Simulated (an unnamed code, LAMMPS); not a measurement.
# How settings change the result for amorphous carbon (174 atoms)

One fixed geometry of amorphous carbon (174 atoms) is solved on a ladder of settings. A setting counts as converged where the r.m.s. difference of forces stays under 1 % of the r.m.s. force.

Method: Kohn-Sham DFT, PBE, PAW (set soft_2), plane waves, in the unnamed code.

Report form: the programs' logs are mostly left out.

### 1. The starting structure

The cell holds 174 atoms: 174 C. Its edges and angles: a = 11.515 Å, b = 11.515 Å, c = 11.515 Å, α = 90.0°, β = 90.0°, γ = 90.0°. 174 atoms (174 C) placed at random at 2.27 g/cm³, melted at 5500 K for 10 ps at fixed volume with the Tersoff potential (Tersoff, Phys. Rev. B 39, 5566 (1989)). Quenched from 5500 K to 100 K at 120 K/ps and fixed volume, held 5 ps.

Before any run, some limits are plain. The quench rate of 120 K/ps far exceeds what a furnace or splat quench reaches, so expect more defects and frozen-in strain than in a real sample. The network of bonds at the start is that of the classical potential that made the cell, and needn't be the one that DFT or experiment would give. Only the Γ point is sampled, in a cell whose shortest periodic width is 12 Å.

### 2. The classical run that made the cell

A classical potential makes the cell.

This step: classical MD, Tersoff potential (Tersoff, Phys. Rev. B 39, 5566 (1989)) (LAMMPS 22 Jul 2025 - Update 4).

in.lmp

```
# melt-quench of C174
units metal
atom_style atomic
boundary p p p
region box block 0 11.5149 0 11.5149 0 11.5149
create_box 1 box
mass 1 12.0110   # C
create_atoms 1 random 174 231578 NULL overlap 1.49 maxtry 2000
pair_style tersoff
pair_coeff * * SiCGe.tersoff C
neigh_modify delay 0 every 1 check yes
thermo_style custom step time temp pe press density
thermo_modify norm yes
timestep 0.0005
thermo 100
min_style cg
minimize 1e-4 1e-4 200 2000
reset_timestep 0
velocity all create 5500 231579 mom yes dist gaussian
fix lim all nve/limit 0.05
fix lan all langevin 5500 5500 0.05 231580 zero yes
thermo 500
run 1000 post no
unfix lim
unfix lan
thermo 3333
fix md all nvt temp 5500 5500 0.05
run 20000 post no
unfix md
thermo 9000
fix md all nvt temp 5500 100 0.05
run 90000 post no
unfix md
thermo 5000
fix md all nvt temp 100 100 0.05
run 10000 post no
unfix md
write_dump all custom glass.dump id type xs ys zs modify sort id
```

Command:

```sh
> lmp -in in.lmp -log none -nocite
```

### 3. Plane-wave single point

The first run fixes the reference, at a cutoff of 420 eV.

input.yaml

```yaml
crystal:
  lattice:
    - [11.5149, 0.0, 0.0]
    - [0.0, 11.5149, 0.0]
    - [0.0, 0.0, 11.5149]
  atoms:
    - { symbol: C, position: [0.03825, 0.2873, 0.35423] }
    - { symbol: C, position: [0.77228, 0.37355, 0.91708] }
    - { symbol: C, position: [0.18568, 0.97154, 0.70795] }
    - { symbol: C, position: [0.51714, 0.11799, 0.1588] }
    - { symbol: C, position: [0.23988, 0.2574, 0.46292] }
    - { symbol: C, position: [0.31313, 0.74076, 0.5331] }
    - { symbol: C, position: [0.70695, 0.29265, 0.38454] }
    - { symbol: C, position: [0.862, 0.30088, 0.73865] }
    - { symbol: C, position: [0.5802, 0.52504, 0.48449] }
    - { symbol: C, position: [0.24346, 0.38803, 0.01488] }
    - { symbol: C, position: [0.71734, 0.83466, 0.14802] }
    - { symbol: C, position: [0.13667, 0.93402, 0.96761] }
    - { symbol: C, position: [0.1287, 0.18466, 0.18738] }
    - { symbol: C, position: [0.05286, 0.64746, 0.21573] }
    - { symbol: C, position: [0.95299, 0.44817, 0.09704] }
    - { symbol: C, position: [0.4499, 0.51894, 0.72518] }
    - { symbol: C, position: [0.49197, 0.24038, 0.62866] }
    - { symbol: C, position: [0.9161, 0.85733, 0.783] }
    - { symbol: C, position: [0.00395, 0.11814, 0.95227] }
    - { symbol: C, position: [0.35916, 0.63058, 0.46299] }
    - { symbol: C, position: [0.79296, 0.5938, 0.39255] }
    - { symbol: C, position: [0.6379, 0.56424, 0.18086] }
    - { symbol: C, position: [0.65594, 0.00038, 0.53751] }
    - { symbol: C, position: [0.3983, 0.32682, 0.60376] }
    - { symbol: C, position: [0.46642, 0.64919, 0.73765] }
    - { symbol: C, position: [0.78882, 0.01768, 0.84031] }
    - { symbol: C, position: [0.41817, 0.46435, 0.61266] }
    - { symbol: C, position: [0.28267, 0.93599, 0.79459] }
    - { symbol: C, position: [0.12334, 0.07983, 0.25056] }
    - { symbol: C, position: [0.11779, 0.58375, 0.31106] }
    - { symbol: C, position: [0.94476, 0.76471, 0.3893] }
    - { symbol: C, position: [0.28131, 0.27647, 0.58258] }
    [... 136 atom lines left out ...]
    - { symbol: C, position: [0.97209, 0.66405, 0.83774] }
    - { symbol: C, position: [0.83525, 0.57311, 0.26825] }
    - { symbol: C, position: [0.88137, 0.13975, 0.99742] }
    - { symbol: C, position: [0.17613, 0.0782, 0.36865] }
    - { symbol: C, position: [0.81414, 0.89521, 0.84867] }
    - { symbol: C, position: [0.19888, 0.73934, 0.60118] }
kpoints:
  mp_grid: { grid: [1, 1, 1] }
hamiltonian:
  xc: pbe
scf:
  occupations: { method: fermi_dirac, width: 0.025 }
output:
  forces: true
  stress: true
  populations: intrinsic
  dos:
    method: { smearing: { sigma: 0.1 } }
    de: 0.1
    projected: { site_lists: { C: [C] } }
  eigenvalues: true
  write_density: true
  write_potential: true
  volumetric_format: npy
```

Command:

```sh
> dft run input.yaml --threads 4 --pin off --max-ram 8192MiB --backend cpu --events-out ev --progress --plain --runs-dir out
```

Wall time 52 s (4 threads of Arm Neoverse V1, shared host); peak memory 2.3 GiB; 3.3 min of CPU time.

Read from the output:

* free energy: -43475.8473 eV
* free energy per atom: -249.8612 eV/atom
* SCF cycles: 14
* pressure: -21.11 GPa
* r.m.s. force component: 1.42 eV/Å
* longest force: 5.435 eV/Å
* Fermi energy: 7.039 eV
* levels partly filled by over 2 per cent: 6

The r.m.s. force component of 1.4 eV/Å and the pressure of -21 GPa set the scale for the differences below.

### 4. Functional LDA

LDA has no gradient correction and tends to overbind.

This step: Kohn-Sham DFT, LDA, PAW (set soft_2), plane waves (unnamed code).

input.yaml, the sections that differ from step 3:

```yaml
hamiltonian:
  xc: lda
output:
  forces: true
  stress: true
  populations: intrinsic
  dos:
    method: { smearing: { sigma: 0.08 } }
    de: 0.1
    projected: { site_lists: { C: [C] } }
  eigenvalues: true
# crystal, kpoints, scf: as in step 3
```

Wall time 47 s (4 threads); peak memory 2.1 GiB.

Forces differ from the reference by 71 meV/Å r.m.s., 5.0 % of their size; the pressure by -8.5 GPa.

### 5. Dispersion D3(BJ)

Semilocal functionals miss long-range dispersion, so a term for it is added. Such a term doesn't depend on the density, so the levels stay.

This step: Kohn-Sham DFT, PBE+D3(BJ), PAW (set soft_2), plane waves (unnamed code).

input.yaml, as its differences from that of step 4:

```diff
@@ -10,3 +10,4 @@
 hamiltonian:
-  xc: lda
+  xc: pbe
+  dispersion: d3bj
 scf:
@@ -18,3 +19,3 @@
   dos:
-    method: { smearing: { sigma: 0.08 } }
+    method: { smearing: { sigma: 0.1 } }
     de: 0.1
```

The job ended after 48 s (4 threads; peak memory 2.2 GiB).

Forces differ from the reference by 37 meV/Å r.m.s., 2.6 % of their size; the pressure by -2.0 GPa.

### 6. Support functions low

The cell is solved in localised support functions.

This step: Kohn-Sham DFT, PBE, PAW (set soft_2), localised support functions (low) (unnamed code).

input.yaml, the sections that differ from step 5:

```yaml
hamiltonian:
  xc: pbe
scf:
  occupations: { method: fermi_dirac, width: 0.025 }
  eigensolver: { kind: { support_functions: { accuracy: low } } }
  max_iter: 150
output:
  forces: true
  stress: true
  populations: true
  dos:
    method: { smearing: { sigma: 0.08 } }
    de: 0.1
    projected: { site_lists: { C: [C] } }
  eigenvalues: true
# crystal, kpoints: as in step 5
```

Run time: 2.8 min. Hardware: 4 threads; peak memory 3 GiB; 11 min of CPU time.

The program notes that the band table was not solved further than the SCF left it and it switched symmetry off.

Keys that differ from the reference: support_functions.accuracy = "low" and scf.max_iter = 150.

Forces differ from the reference by 1.0 meV/Å r.m.s., 0.071 % of their size, well within a tolerance of 1 %; the energy by -3.5 meV/atom. It took 2.8 min and 16 cycles; the reference's time can't be set against it, since the two runs asked for unlike analyses.

### 7. Functional RPBE

This functional strengthens the gradient correction of exchange, which tends to weaken binding against PBE.

This step: Kohn-Sham DFT, RPBE, PAW (set soft_2), plane waves (unnamed code).

input.yaml, as its differences from that of step 6:

```diff
@@ -10,7 +10,5 @@
 hamiltonian:
-  xc: pbe
+  xc: rpbe
 scf:
   occupations: { method: fermi_dirac, width: 0.025 }
-  eigensolver: { kind: { support_functions: { accuracy: low } } }
-  max_iter: 150
 output:
```

The job ended after 48 s (4 threads; peak memory 2.2 GiB; 3.1 min of CPU time).

Forces differ from the reference by 31 meV/Å r.m.s., 2.2 % of their size; the pressure by +3.9 GPa.

### 8. Own harder PAW set (820 eV)

The potentials are swapped, which tests an error that a higher cutoff doesn't remove. Both sets freeze the same number of core electrons. Besides, the cutoff goes from 420 to 820 eV.

This step: Kohn-Sham DFT, PBE, PAW (dft set), plane waves (unnamed code).

input.yaml, as its differences from that of step 7:

```diff
@@ -10,3 +10,4 @@
 hamiltonian:
-  xc: rpbe
+  xc: pbe
+  pseudopotentials: { kind: paw, source: dft }
 scf:
@@ -18,3 +19,3 @@
   dos:
-    method: { smearing: { sigma: 0.08 } }
+    method: { smearing: { sigma: 0.15 } }
     de: 0.1
```

It took 2 min on 4 threads; peak memory 5.1 GiB; 7.8 min of CPU time.

Keys that differ from the reference: hamiltonian.pseudopotentials.kind = "paw" and hamiltonian.pseudopotentials.source = "dft".

Forces differ from the reference by 1.7 meV/Å r.m.s., 0.12 % of their size; the pressure by -0.034 GPa. It took 2 min and 16 cycles; the reference's time can't be set against it, since the two runs asked for unlike analyses.

### 9. Cutoff 600 eV

A higher cutoff tests whether the basis of the reference is converged. It goes from 420 to 600 eV.

This step: Kohn-Sham DFT, PBE, PAW (set soft_2), plane waves (unnamed code).

input.yaml, the sections that differ from step 8:

```yaml
hamiltonian:
  xc: pbe
output:
  forces: true
  stress: true
  populations: true
  dos:
    method: { smearing: { sigma: 0.08 } }
    de: 0.1
    projected: { site_lists: { C: [C] } }
  eigenvalues: true
basis:
  ecutwfc: "600 eV"
# crystal, kpoints, scf: as in step 8
```

Wall time 81 s (4 threads); peak memory 3.5 GiB.

Forces differ from the reference by 0.71 meV/Å r.m.s., 0.050 % of their size, well within a tolerance of 1 %; the energy by -3.1 meV/atom. It took 81 s and 14 cycles; the reference's time can't be set against it, since the two runs asked for unlike analyses.

### 10. Cutoff 350 eV

The basis is cut, and this run measures the price in accuracy. It goes from 420 to 350 eV.

input.yaml, the sections that differ from step 9:

```yaml
output:
  forces: true
  stress: true
  populations: intrinsic
  dos:
    method: { smearing: { sigma: 0.1 } }
    de: 0.1
    projected: { site_lists: { C: [C] } }
  eigenvalues: true
basis:
  ecutwfc: "350 eV"
# crystal, kpoints, hamiltonian, scf: as in step 9
```

Wall time 42 s (4 threads); peak memory 1.8 GiB; 2.6 min of CPU time.

The program notes that the cutoff lies under the one recommended for these potentials.

Forces differ from the reference by 9.7 meV/Å r.m.s., 0.68 % of their size, within a tolerance of 1 %; the energy by +27 meV/atom and the pressure by -0.16 GPa.

### 11. Spin polarised

Spin is switched on, but no starting moments are typed.

input.yaml, the sections that differ from step 10:

```yaml
output:
  forces: true
  stress: true
  populations: true
  dos:
    method: { smearing: { sigma: 0.15 } }
    de: 0.1
    projected: { site_lists: { C: [C] } }
  eigenvalues: true
magnetization:
  spin_polarized: true
# crystal, kpoints, hamiltonian, scf: as in step 10
# basis: removed
```

Wall time 3.1 min (4 threads); peak memory 3.9 GiB.

The program notes that spin was on with no starting moments and the stability of the SCF solution was not settled.

Forces differ from the reference by 89 meV/Å r.m.s., 6.2 % of their size; the energy by -1.9 meV/atom and the pressure by +0.20 GPa. It took 3.1 min and 38 cycles; the reference's time can't be set against it, since the two runs asked for unlike analyses. With spin the free energy lies 1.9 meV/atom lower, so the unpolarised reference isn't the lowest state found.

Numbers from this run:

* free energy: -43476.1717 eV
* free energy per atom: -249.8631 eV/atom
* SCF cycles: 38
* pressure: -20.92 GPa
* r.m.s. force component: 1.423 eV/Å
* longest force: 5.411 eV/Å
* Fermi energy: 7.058 eV
* levels partly filled by over 2 per cent: 5
* total moment: 5.899 μB
* absolute moment: 11.33 μB
* spilling of the projection: 0.007674

Length of the force by element and coordination:

| element | coordination | atoms | mean length of the force (eV/Å) | spread | least | most |
| --- | --- | --- | --- | --- | --- | --- |
| C | all | 174 | 2.25 | 1.02 | 0.426 | 5.41 |
| C | 2 | 3 | 4.21 | 0.775 | 3.15 | 4.98 |
| C | 3 | 156 | 2.24 | 0.993 | 0.426 | 5.41 |
| C | 4 | 15 | 1.87 | 0.869 | 0.595 | 3.42 |

The mean of these charges, 0.031 e, is only the charge that the projection spills.

Löwdin charges by element and coordination (they lack the spilled electrons, 0.031 e an atom on average):

| element | coordination | atoms | mean charge (e) | spread | least | most |
| --- | --- | --- | --- | --- | --- | --- |
| C | all | 174 | 0.0307 | 0.0271 | -0.0662 | 0.0912 |
| C | 2 | 3 | -0.0358 | 0.0294 | -0.0662 | 0.004 |
| C | 3 | 156 | 0.0305 | 0.0262 | -0.0406 | 0.0912 |
| C | 4 | 15 | 0.0465 | 0.0095 | 0.0299 | 0.065 |

Magnetic moments by element and coordination:

| element | coordination | atoms | mean moment (μB) | spread | least | most |
| --- | --- | --- | --- | --- | --- | --- |
| C | all | 174 | 0.0148 | 0.0509 | -0.152 | 0.297 |
| C | 2 | 3 | 0.0248 | 0.0256 | -0.0112 | 0.0468 |
| C | 3 | 156 | 0.0159 | 0.0534 | -0.152 | 0.297 |
| C | 4 | 15 | 0.0021 | 0.0071 | -0.0138 | 0.018 |

Density of states as counts of states in windows of 1 eV (from the Fermi level), total and the larger projections:

| from (eV) | to (eV) | total up | total down | C p | C s |
| --- | --- | --- | --- | --- | --- |
| -10 | -9 | 18.1 | 18.0 | 27.7 | 8.1 |
| -9 | -8 | 20.4 | 20.3 | 34.6 | 5.7 |
| -8 | -7 | 28.2 | 27.7 | 50.6 | 4.8 |
| -7 | -6 | 30.5 | 30.7 | 57.2 | 3.7 |
| -6 | -5 | 30.2 | 30.4 | 57.6 | 2.8 |
| -5 | -4 | 17.3 | 17.8 | 33.5 | 1.5 |
| -4 | -3 | 15.9 | 15.4 | 29.4 | 1.7 |
| -3 | -2 | 19.4 | 19.2 | 36.2 | 2.2 |
| -2 | -1 | 21.1 | 20.1 | 38.6 | 2.3 |
| -1 | 0 | 25.1 | 21.6 | 43.5 | 2.7 |
| 0 | 1 | 19.9 | 23.1 | 39.6 | 2.7 |
| 1 | 2 | 18.6 | 19.9 | 35.2 | 2.6 |
| 2 | 3 | 17.8 | 18.1 | 32.8 | 2.2 |
| 3 | 4 | 13.7 | 13.8 | 24.6 | 2.0 |
| 4 | 5 | 8.4 | 9.0 | 15.0 | 1.5 |

Between -21 and -10 eV lie 248 more states.

The levels nearest the highest filled one (over half full), pooled over k-points and spins:

| level less the highest filled one (eV) | occupation |
| --- | --- |
| -0.120 | 0.998 |
| -0.106 | 0.996 |
| -0.0921 | 0.993 |
| -0.0822 | 0.99 |
| -0.0145 | 0.863 |
| 0 | 0.779 |
| 0.0637 | 0.217 |
| 0.0932 | 0.078 |
| 0.102 | 0.056 |
| 0.133 | 0.017 |
| 0.158 | 0.006 |
| 0.170 | 0.004 |

### 12. Changed: basis.ecutwfc = "14.7 Ry"

Changed here: basis.ecutwfc = "14.7 Ry".

input.yaml, as its differences from that of step 11:

```diff
@@ -8,3 +8,3 @@
 kpoints:
-  mp_grid: { grid: [1, 1, 1] }
+  mp_grid: { grid: [1, 1, 1], shift: [0.0, 0.0, 0.0] }
 hamiltonian:
@@ -22,3 +22,3 @@
   eigenvalues: true
-magnetization:
-  spin_polarized: true
+basis:
+  ecutwfc: "14.7 Ry"
```

It took 25 s on 4 threads; peak memory 1 GiB; 85 s of CPU time.

Forces differ from the reference by 338 meV/Å r.m.s., 24 % of their size, far over a tolerance of 1 %; the energy by +1552 meV/atom and the pressure by +20 GPa.

### 13. The ladder side by side

Each row is set against the plane-wave reference (Kohn-Sham DFT, PBE, PAW (set soft_2), plane waves; r.m.s. force component 1.42 eV/Å). Energies are set beside the reference only for runs with its functional, potentials and electron count. The program adds a Pulay correction for the finite basis to its stress, so pressure follows the cutoff otherwise than in a code without one. Times are for 4 threads of Arm Neoverse V1, shared host. The reference's time includes grids, which some other runs skip.

| run | Δ force, r.m.s. (meV/Å) | share of r.m.s. force (%) | Δ energy (meV/atom) | Δ pressure (GPa) | cycles | time | host memory (GiB) |
| --- | --- | --- | --- | --- | --- | --- | --- |
| reference | - | - | - | - | 14 | 52 s | 2.3 |
| functional LDA | 71.4 | 5.02 | - | -8.46 | 14 | 47 s | 2.1 |
| dispersion D3(BJ) | 36.8 | 2.59 | - | -2.00 | 14 | 48 s | 2.2 |
| support functions low | 1.00 | 0.0707 | -3.51 | -0.0091 | 16 | 2.8 min | 3.0 |
| functional RPBE | 30.8 | 2.17 | - | 3.89 | 14 | 48 s | 2.2 |
| own harder PAW set (820 eV) | 1.65 | 0.116 | - | -0.0337 | 16 | 2 min | 5.1 |
| cutoff 600 eV | 0.707 | 0.0497 | -3.09 | -0.0035 | 14 | 81 s | 3.5 |
| cutoff 350 eV | 9.66 | 0.680 | 26.9 | -0.156 | 14 | 42 s | 1.8 |
| spin polarised | 88.8 | 6.25 | -1.86 | 0.195 | 38 | 3.1 min | 3.9 |
| basis.ecutwfc = "14.7 Ry" | 338 | 23.8 | 1552 | 20.5 | 13 | 25 s | 1.00 |

(Continued in part 2 of 2.)

[Logs are printed without paths, hosts, clocks, repeated set-up lines and the standing remarks that a program may print on its own settings, such as how far it seeks lower states.]

[Hosts, paths, dates, database ids (printed as entryN), source tags and the programs' standing remarks are cut or masked in the printed files.]
